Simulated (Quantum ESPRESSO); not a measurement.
# O K ELNES/XANES of NaHO (Cmcm) from DFT, part 2 of 4

What does one-electron theory with a core hole give for the O K edge of NaHO (Cmcm)?

Quantum ESPRESSO 7.5; X-ray absorption near-edge structure, plane-wave PAW PBEsol, one-electron final states by a Lanczos continued fraction.

So far. Step 2 (Ground state of the crystal): The mesh shows a gap of 3.04 eV, so the hole is first treated in a charged cell, without the excited electron. Step 3 (Spectrum without a core hole, ): The time allowed ran out, so this step gives no result.

## Step 6: Supercell with FCH, O atom 3

Level of this step: plane-wave PAW DFT, PBEsol, scalar-relativistic, self-consistent field (Quantum ESPRESSO).

The holes are 4.8 Å apart. The excited electron is left out and a uniform background balances the charge.

The absorber has 1 H at 0.97 Å, 1 Na at 2.28 Å and 4 Na at 2.40 Å (distorted octahedral, site symmetry m2m).

File scf.in:

```
&control
   calculation='scf', prefix='x', pseudo_dir='../pp', outdir='tmp', tprnfor=.true.
/
&system
   ibrav=0, nat=12, ntyp=4, nbnd=36
   ecutwfc=62, ecutrho=360
   occupations='fixed'
   tot_charge=1
/
&electrons
   conv_thr=1.2e-07, electron_maxstep=120
   mixing_beta=0.5
/
ATOMIC_SPECIES
Na 1.0 Na.pbesol-spnl-kjpaw.UPF
O0 1.0 O.pbesol-n-kjpaw-1sch.UPF
O 1.0 O.pbesol-n-kjpaw.UPF
H 1.0 H.pbesol-n-kjpaw.UPF
CELL_PARAMETERS angstrom
  3.36858739 0.00000000 3.35314460
  -3.36858739 0.00000000 3.35314460
  1.68429369 -5.45125842 0.00000000
ATOMIC_POSITIONS crystal
Na   0.29465550 0.95534450 0.32137800
Na   0.79465550 0.45534450 0.32137800
Na   0.70534450 0.04465550 0.67862200
Na   0.20534450 0.54465550 0.67862200
O0   0.80976282 0.94023718 0.26094870
O    0.30976282 0.44023717 0.26094870
O    0.19023718 0.05976282 0.73905130
O    0.69023718 0.55976282 0.73905130
H    0.14597817 0.10402183 0.91608732
H    0.64597817 0.60402183 0.91608732
H    0.85402183 0.89597817 0.08391268
H    0.35402183 0.39597817 0.08391268
K_POINTS automatic
4 4 4 0 0 0
```

Command:

```
$ OMP_NUM_THREADS=1 mpirun --oversubscribe --bind-to none -np 4 pw.x -nk 4 -in scf.in > scf.out
```

Log:

```text
     [... banner and references ...]
[banner, memory and clock lines left out]
using ibrav=0 with symmetry is DISCOURAGED, use correct ibrav instead

     G-vector sticks info

     bravais-lattice index     =            0
     lattice parameter (alat)  =       8.9819  a.u.
     unit-cell volume          =     831.0429 (a.u.)^3
     number of atoms/cell      =           12
     number of atomic types    =            4
     number of electrons       =        64.00
     number of Kohn-Sham states=           36
     kinetic-energy cutoff     =      62.0000  Ry
     charge density cutoff     =     360.0000  Ry
     scf convergence threshold =      1.2E-07
     mixing beta               =       0.5000
     number of iterations used =            8  plain     mixing
     Exchange-correlation= SLA  PW   PSX  PSC
                           (   1   4  10   8   0   0   0)

     celldm(1)=   8.981858  celldm(2)=   0.000000  celldm(3)=   0.000000
     celldm(4)=   0.000000  celldm(5)=   0.000000  celldm(6)=   0.000000

     crystal axes: (cart. coord. in units of alat)
               a(1) = (   0.708729   0.000000   0.705480 )
               a(2) = (  -0.708729   0.000000   0.705480 )
               a(3) = (   0.354365  -1.146910   0.000000 )

     reciprocal axes: (cart. coord. in units 2 pi/alat)
               b(1) = (  0.705488  0.217977  0.708737 )
               b(2) = ( -0.705488 -0.217977  0.708737 )
               b(3) = (  0.000000 -0.871908  0.000000 )

     PseudoPot. #1 for Na:     Pseudo is Projector augmented-wave + core cor, Zval =  9.0

     ../pp/O.pbesol-n-kjpaw-1sch.UPF
     Pseudo is Projector augmented-wave + core cor, Zval =  7.0
     Shape of augmentation charge: PSQ
[...]
Davidson diagonalization with overlap
     ethr =  4.76E-09,  avg # of iterations =  1.7

     total energy              =    -614.30169995 Ry
     estimated scf accuracy    <       0.00000106 Ry

     iteration # 13     ecut=    62.00 Ry     beta= 0.50
     Davidson diagonalization with overlap
     ethr =  1.66E-09,  avg # of iterations =  4.3

     End of self-consistent calculation

          k = 0.0000 0.0000 0.0000 (  6889 PWs)   bands (ev):

   -47.0980 -47.0916 -46.2859 -45.6409 -21.3131 -19.2846 -19.2844 -19.2154
   -19.2027 -19.1126 -19.1108 -18.5013 -18.3374 -18.3297 -17.8354 -17.7197
   -17.7121 -14.9139 -14.4711 -14.4058  -7.9487  -4.7959  -4.7507  -2.7590
    -1.9086  -1.5348   1.1573   1.2328   1.4681   1.4843   2.3180   2.3292
     4.6522   9.2143  10.2957  10.5358

     [... bands of 23 further k-points ...]

     highest occupied, lowest unoccupied level (ev):     2.3546    4.6522

!    total energy              =    -614.30170029 Ry
     total all-electron energy =     -1862.554797 Ry
     estimated scf accuracy    <       0.00000003 Ry

     The total energy is the sum of the following terms:
     one-electron contribution =    -358.38230190 Ry
     hartree contribution      =     207.22341138 Ry
     xc contribution           =     -91.54388025 Ry
     ewald contribution        =    -282.91948073 Ry
     one-center paw contrib.   =     -88.67944879 Ry

     convergence has been achieved in  13 iterations

     Forces acting on atoms (cartesian axes, Ry/au):

     atom    1 type  1   force =     0.00002217   -0.00970030   -0.00039329
     atom    2 type  1   force =     0.00002217   -0.00970030    0.00039329
     atom    3 type  1   force =    -0.00326003   -0.02393116    0.00000000
[...]
atom   11 type  4   force =     0.00041708    0.01253347   -0.00000000
     atom   12 type  4   force =    -0.00023470    0.03057290    0.00000000

     Total force =     0.069611     Total SCF correction =     0.000150

     XML data file, charge density, pseudopotentials, collected wavefunctions
```

The job ended after 81 s (4 MPI ranks of AMD EPYC 7571, shared host; peak memory 0.17 GiB; 5.4 min of CPU time).

Energy with the hole: -25341.349 eV, cores included.

## Step 7: Spectrum with FCH, O atom 3

The Lanczos recursion gives the spectrum without computing empty bands; each polarisation needs a run of its own on the full k mesh. xe0 is set between filled and empty states, and states below it are cut. The file of filecore holds the core orbital, taken from the hole-free data set.

File xspectra.in:

```
&input_xspectra
   calculation='xanes_dipole', edge='K'
   prefix='x', outdir='tmp', xiabs=2, xe0=3.5034
   xonly_plot=.false., x_save_file='xanes.sav'
   xniter=3000, xcheck_conv=20, xerror=0.005
   xcoordcrys=.false., xepsilon(1)=1, xepsilon(2)=0, xepsilon(3)=0
/
&plot
   xnepoint=413, xemin=-10, xemax=45, terminator=.true., cut_occ_states=.true.
   xgamma=0.4
/
&pseudos
   filecore='../O.wfc'
/
&cut_occ
   cut_desmooth=0.1, cut_stepl=0.05, cut_stepu=0.05, cut_ierror=1e-5
/
5 5 4 0 0 0
```

xspectra_1.in, as its differences from xspectra.in of step 7:

```diff
@@ -5,3 +5,3 @@
    xniter=3000, xcheck_conv=20, xerror=0.005
-   xcoordcrys=.false., xepsilon(1)=1, xepsilon(2)=0, xepsilon(3)=0
+   xcoordcrys=.false., xepsilon(1)=0, xepsilon(2)=1, xepsilon(3)=0
 /
```

xspectra_2.in, as its differences from xspectra_1.in of step 7:

```diff
@@ -5,3 +5,3 @@
    xniter=3000, xcheck_conv=20, xerror=0.005
-   xcoordcrys=.false., xepsilon(1)=0, xepsilon(2)=1, xepsilon(3)=0
+   xcoordcrys=.false., xepsilon(1)=0, xepsilon(2)=0, xepsilon(3)=1
 /
```

Command:

```
$ OMP_NUM_THREADS=1 mpirun --oversubscribe --bind-to none -np 4 xspectra.x -nk 4 -in xspectra.in > xspectra.out
```

Log:

```text
     [... banner and references ...]
Reading input_file

     calculation: xanes_dipole

     xepsilon  [cartesian coordinates]:   1.000000   0.000000   0.000000

     xonly_plot: FALSE
        => complete calculation: Lanczos + spectrum plot

     filecore (core-wavefunction file): ../O.wfc

     main plot parameters:
        cut_occ_states: TRUE
        gamma_mode:  constant
        -> using xgamma [eV]:  0.40
        xemin [eV]: -10.00
        xemax [eV]:  45.00
        xnepoint:  413
        xe0 [eV]:   3.503400 (energy zero read in input file)

     WARNING: variable ef_r is obsolete

                      Reading SCF save directory: x.save

     tmp/x.save/

     Exchange-correlation= PBESOL
                           (   1   4  10   8   0   0   0)

     G-vector sticks info

                           Getting the Fermi energy

     From SCF save directory:
        ehomo [eV]:    2.3546 (highest occupied level)
        elumo [eV]:    4.6522 (lowest occupied level)
        ef    [eV]:    2.3546

     -> ef (in eV) will be written in x_save_file

                           Energy zero of the spectrum

     -> ef will NOT be used as energy zero of the spectrum
       (because xe0 read in input file)

     G-vector sticks info

     bravais-lattice index     =            0
     lattice parameter (alat)  =       8.9819  a.u.
     unit-cell volume          =     831.0429 (a.u.)^3
     number of atoms/cell      =           12
     number of atomic types    =            4
     number of electrons       =        64.00
     number of Kohn-Sham states=           36
     kinetic-energy cutoff     =      62.0000  Ry
     charge density cutoff     =     360.0000  Ry
     Exchange-correlation= PBESOL
                           (   1   4  10   8   0   0   0)

     celldm(1)=   8.981858  celldm(2)=   0.000000  celldm(3)=   0.000000
     celldm(4)=   0.000000  celldm(5)=   0.000000  celldm(6)=   0.000000

     crystal axes: (cart. coord. in units of alat)
               a(1) = (   0.708729   0.000000   0.705480 )
               a(2) = (  -0.708729   0.000000   0.705480 )
               a(3) = (   0.354365  -1.146910   0.000000 )

     reciprocal axes: (cart. coord. in units 2 pi/alat)
               b(1) = (  0.705488  0.217977  0.708737 )
               b(2) = ( -0.705488 -0.217977  0.708737 )
               b(3) = (  0.000000 -0.871908  0.000000 )

     PseudoPot. #1 for Na:     Pseudo is Projector augmented-wave + core cor, Zval =  9.0

     ../pp/O.pbesol-n-kjpaw-1sch.UPF
     Pseudo is Projector augmented-wave + core cor, Zval =  7.0
     Shape of augmentation charge: PSQ
     Using radial grid of 1095 points,  4 beta functions with:
                l(1) =   0
                l(2) =   0
                l(3) =   1
                l(4) =   1
     Q(r) pseudized with 0 coefficients

     ../pp/O.pbesol-n-kjpaw.UPF
     Pseudo is Projector augmented-wave + core cor, Zval =  6.0
     Shape of augmentation charge: PSQ
     Using radial grid of 1095 points,  4 beta functions with:
                l(1) =   0
                l(2) =   0
                l(3) =   1
                l(4) =   1
     Q(r) pseudized with 0 coefficients

     ../pp/H.pbesol-n-kjpaw.UPF
     Pseudo is Projector augmented-wave, Zval =  1.0
     Shape of augmentation charge: PSQ
     Using radial grid of  929 points,  2 beta functions with:
                l(1) =   0
                l(2) =   0
     Q(r) pseudized with 0 coefficients

     atomic species   valence    mass     pseudopotential
     Na                9.00     1.00000     Na( 1.00)
     O0                7.00     1.00000     O ( 1.00)
     O                 6.00     1.00000     O ( 1.00)
     H                 1.00     1.00000     H ( 1.00)

      2 Sym. Ops. (no inversion) found

   Cartesian axes

     site n.     atom                  positions (alat units)
         1        Na     tau(   1) = (  -0.3543647  -0.3685917   0.8818505  )
         2        Na     tau(   2) = (   0.3543647  -0.3685917   0.8818505  )
[...]
9        H      tau(   9) = (   0.3543647  -1.0506699   0.1763701  )
        10        H      tau(  10) = (   0.3543647  -1.0506699   0.8818505  )
        11        H      tau(  11) = (  -0.0000000  -0.0962403   1.2345907  )
        12        H      tau(  12) = (  -0.0000000  -0.0962403   0.5291103  )

     number of k points=   100

     Number of k-points >= 100: set verbosity='high' to print them.

     Dense  grid:    95863 G-vectors     FFT dimensions: (  60,  60,  72)

     Smooth grid:    54827 G-vectors     FFT dimensions: (  48,  48,  60)

     The potential is recalculated from file :
     tmp/x.save/charge-density

     Starting wfcs are   40 atomic wfcs
     Checking if some PAW data can be deallocated...

               Reading core wavefunction file for the absorbing atom

     ../O.wfc successfully read

                              Attributing the PAW radii
                     for the absorbing atom [units: Bohr radius]

        PAW proj 1: r_paw(l= 0)= 1.95  (1.5*r_cut)
        PAW proj 2: r_paw(l= 0)= 1.95  (1.5*r_cut)
        PAW proj 3: r_paw(l= 1)= 2.03  (1.5*r_cut)
        PAW proj 4: r_paw(l= 1)= 2.03  (1.5*r_cut)

        NB: The calculation will not necessary use all these r_paw values.
            - For a edge in the electric-dipole approximation,
              only the r_paw(l=1) values are used.
            - For a K edge in the electric-quadrupole approximation,
              only the r_paw(l=2) values are used.

            - For a L2 or L3 edge in the electric-quadrupole approximation,

              all projectors (s, p and d) are used.

     init_gipaw_1: projectors nearly linearly dependent:
     ntyp =  4, l/n1/n2 =  0 2 1  0.99769444

                          Starting XANES calculation
                     in the electric dipole approximation

     Method of calculation based on the Lanczos recursion algorithm
        - STEP 1: Construction of a kpoint-dependent Lanczos basis,
          in which the Hamiltonian is tridiagonal (each 'iter'
          corresponds to the calculation of one more Lanczos vector)
        - STEP 2: Calculation of the cross-section as a continued fraction
          averaged over the k-points.

     ... Begin STEP 1 ...

        Radial transition matrix element(s) used in the calculation of the
        initial vector of the Lanczos basis (|tilde{phi}_abs> normalized)
        | For PAW proj. (l=1) #1: radial matrix element =   0.159558625
        | For PAW proj. (l=1) #2: radial matrix element =   0.204266769

NB: the    25 k-point are not all listed below because npool=  4
        |-------------------------------------------------------------
        ! k-point #     1:  ( 0.0000,  0.0000,  0.0000),  0.0200,   1
        |-------------------------------------------------------------
 okvan= T
        |   Norm of the initial Lanczos vector: 0.11070594E+00
        |   Estimated error at iter     20:   1.00440084
        |   Estimated error at iter     40:   0.56187401
        |   Estimated error at iter     60:   0.49803462
        |   Estimated error at iter     80:   0.43067859
        |   Estimated error at iter    100:   0.33482536
[...]
!   => CONVERGED at iter    680 with error=  0.00344919
        |-------------------------------------------------------------
        ! k-point #     2:  ( 0.0000, -0.2180,  0.0000),  0.0200,   1
        |-------------------------------------------------------------
 okvan= T
        |   Norm of the initial Lanczos vector: 0.11070590E+00
[...]
!   => CONVERGED at iter    760 with error=  0.00134540
        |-------------------------------------------------------------
     [... 22 further k-points ...]
        ! k-point #    25:  ( 0.0000,  0.0000,  0.2835),  0.0200,   1
        |-------------------------------------------------------------
 okvan= T
        |   Norm of the initial Lanczos vector: 0.11070550E+00
[...]
|   Estimated error at iter    740:   0.00823579
        |   Estimated error at iter    760:   0.00755080
        |   Estimated error at iter    780:   0.00506841
        !   => CONVERGED at iter    800 with error=  0.00498211

     Results of STEP 1 successfully written in x_save_file
     x_save_file name:
     ->  xanes.sav
     x_save_file version:  2

     ... End STEP 1 ...

     ... Begin STEP 2 ...

     The spectrum is calculated using the following parameters:
        xe0 [eV]:    3.5034
        the occupied states are elimintate from the spectrum
        xemin [eV]: -10.00
        xemax [eV]:  45.00
        xnepoint:  413
        constant broadening parameter [eV]:    0.400
        Core level energy [eV]:  -543.1
         (from electron binding energy of neutral atoms in X-ray data booklet)

     Cross-section successfully written in xanes.dat

     ... End STEP 2 ...

                                END JOB XSpectra
```

Run time: 15 min. Hardware: 4 MPI ranks; peak memory 0.11 GiB.

The O K spectrum, O atom 3, full core hole (charged cell) (energy from the lowest empty level; intensity scaled to a mean of 1 over the first 20 eV; the points at xe0, where the cut of filled states can leave a spike, are interpolated; polarised curves are means over the symmetry-equivalent atoms):

| E (eV) | isotropic | ε ∥ x | ε ∥ y | ε ∥ z |
| --- | --- | --- | --- | --- |
| -2.0 | 0.05 | 0.02 | 0.10 | 0.03 |
| -1.0 | 0.08 | 0.03 | 0.18 | 0.04 |
| 0.0 | 0.20 | 0.05 | 0.48 | 0.06 |
| 1.0 | 0.70 | 0.12 | 1.85 | 0.14 |
| 2.0 | 1.19 | 0.19 | 3.15 | 0.22 |
| 3.0 | 0.97 | 0.63 | 1.46 | 0.82 |
| 4.0 | 1.35 | 0.83 | 2.38 | 0.83 |
| 5.0 | 1.20 | 0.86 | 1.99 | 0.76 |
| 6.0 | 1.62 | 1.04 | 2.46 | 1.37 |
| 7.0 | 1.70 | 1.62 | 1.72 | 1.76 |
| 8.0 | 1.20 | 1.61 | 0.86 | 1.13 |
| 9.0 | 0.52 | 0.58 | 0.51 | 0.47 |
| 10.0 | 0.55 | 0.54 | 0.60 | 0.51 |
| 11.0 | 0.79 | 1.09 | 0.83 | 0.46 |
| 12.0 | 0.80 | 0.91 | 0.76 | 0.72 |
| 13.0 | 1.01 | 0.74 | 1.36 | 0.93 |
| 14.0 | 1.34 | 0.90 | 1.72 | 1.41 |
| 15.0 | 1.02 | 0.58 | 1.66 | 0.83 |
| 16.0 | 0.82 | 0.57 | 1.06 | 0.83 |
| 17.0 | 0.87 | 0.72 | 0.88 | 1.02 |
| 18.0 | 0.99 | 1.00 | 1.08 | 0.88 |
| 19.0 | 1.00 | 1.10 | 1.06 | 0.85 |
| 20.0 | 0.97 | 1.16 | 0.96 | 0.80 |
| 21.0 | 0.87 | 0.96 | 0.97 | 0.67 |
| 22.0 | 0.76 | 0.62 | 0.89 | 0.75 |
| 23.0 | 0.77 | 0.63 | 0.95 | 0.72 |
| 24.0 | 0.64 | 0.55 | 0.63 | 0.74 |
| 25.0 | 0.55 | 0.58 | 0.46 | 0.61 |
| 26.0 | 0.55 | 0.72 | 0.38 | 0.55 |
| 27.0 | 0.47 | 0.48 | 0.40 | 0.53 |
| 28.0 | 0.40 | 0.32 | 0.49 | 0.41 |
| 29.0 | 0.41 | 0.34 | 0.43 | 0.46 |
| 30.0 | 0.44 | 0.49 | 0.38 | 0.45 |
| 31.0 | 0.50 | 0.47 | 0.37 | 0.67 |
| 32.0 | 0.53 | 0.54 | 0.41 | 0.66 |

Main maxima below 24 eV (height): 1.8 eV (1.33), 3.9 eV (1.36), 4.7 eV (1.26), 7.1 eV (1.72), 13.8 eV (1.39) and 18.5 eV (1.06). A K edge sees empty p states on the absorber.

The hole costs E(hole) − E(ground) = 532.11 eV, and the lowest empty level of the hole cell lies at 4.65 eV, which puts the zero at 536.76 eV. One term is added: -8.91 eV, since the hole is spin-paired here and a spin-polarised one costs that much less in the free atom (computed apart). The photon energy is then 527.85 eV. The functional and the charged cell's background leave an error in such absolute values: in the free atom PBEsol prices this hole 2.1 eV below PBE (computed apart), and PBE is itself good to a few eV.

## Step 8: Another broadening

The final state's lifetime shortens with energy, so measured features broaden above the edge; the saved Lanczos coefficients are redrawn with a width that grows.

File xspectra_plot.in:

```
&input_xspectra
   calculation='xanes_dipole', edge='K'
   prefix='x', outdir='tmp', xiabs=2, xe0=3.5034
   xonly_plot=.true., x_save_file='xanes.sav'
   xniter=3000, xcheck_conv=20, xerror=0.005
   xcoordcrys=.false., xepsilon(1)=1, xepsilon(2)=0, xepsilon(3)=0
/
&plot
   xnepoint=413, xemin=-10, xemax=45, terminator=.true., cut_occ_states=.true.
   gamma_mode='variable', gamma_energy(1)=4, gamma_energy(2)=25, gamma_value(1)=0.3, gamma_value(2)=2.5
/
&pseudos
   filecore='../O.wfc'
/
&cut_occ
   cut_desmooth=0.1, cut_stepl=0.05, cut_stepu=0.05, cut_ierror=1e-5
/
5 5 4 0 0 0
```

Command:

```
$ OMP_NUM_THREADS=1 xspectra.x -in xspectra_plot.in > xspectra_plot.out
```

Log:

```text
     [... banner and references ...]
Reading input_file
     -------------------------------------------------------------------------

     calculation: xanes_dipole

     xonly_plot: TRUE
        => only the spectrum plot

     main plot parameters:
        cut_occ_states: TRUE
        gamma_mode:  variable
        -> first, constant up to point ( 4.00, 0.30) [eV]
        -> then, linear up to point (25.00, 2.50) [eV]
        -> finally, constant up to xemax
        xemin [eV]: -10.00
        xemax [eV]:  45.00
        xnepoint:  413
[...]
xemin [eV]: -10.00
        xemax [eV]:  45.00
        xnepoint:  413
        energy-dependent broadening parameter:
         -> first, constant up to point ( 4.00, 0.30) [eV]
         -> then, linear up to point (25.00, 2.50) [eV]
         -> finally, constant up to xemax
        Core level energy [eV]:  -543.1
         (from electron binding energy of neutral atoms in X-ray data booklet)

     Cross-section successfully written in xanes.dat

     -------------------------------------------------------------------------
                                END JOB XSpectra
     -------------------------------------------------------------------------
[key lines of the parts left out:]
Fermi level [eV]:   2.3546
```

Run time: 11 s. Hardware: 1 MPI rank; peak memory 0.05 GiB.

With a Lorentzian half width 0.3 eV up to 4 eV, rising linearly to 2.5 eV at 25 eV (counted from xe0, 1.1 eV below the zero used here), the maxima are 1.8 eV (1.57), 3.1 eV (1.11), 3.9 eV (1.39), 6.5 eV (1.58) and 13.9 eV (1.05).

(Part 2 of 4 ends here.)

[Banner, clock and machine lines of the logs are left out without a mark of their own.]

[Logs are printed without paths, hosts, clocks, repeated set-up lines and the standing remarks that a program may print on its own settings, such as how far it seeks lower states.]

[Hosts, paths, dates, database ids (printed as entryN), source tags and the programs' standing remarks are cut or masked in the printed files.]

[Lists of maxima count a maximum above −3 eV only where it reaches 4 % of the highest in the window and stands out from its surroundings by 2 % of it (1.5 % where it reaches 55 %); shoulders and weaker maxima are passed over, and of the rest the first, up to two pre-edge ones and the few strongest are named.]
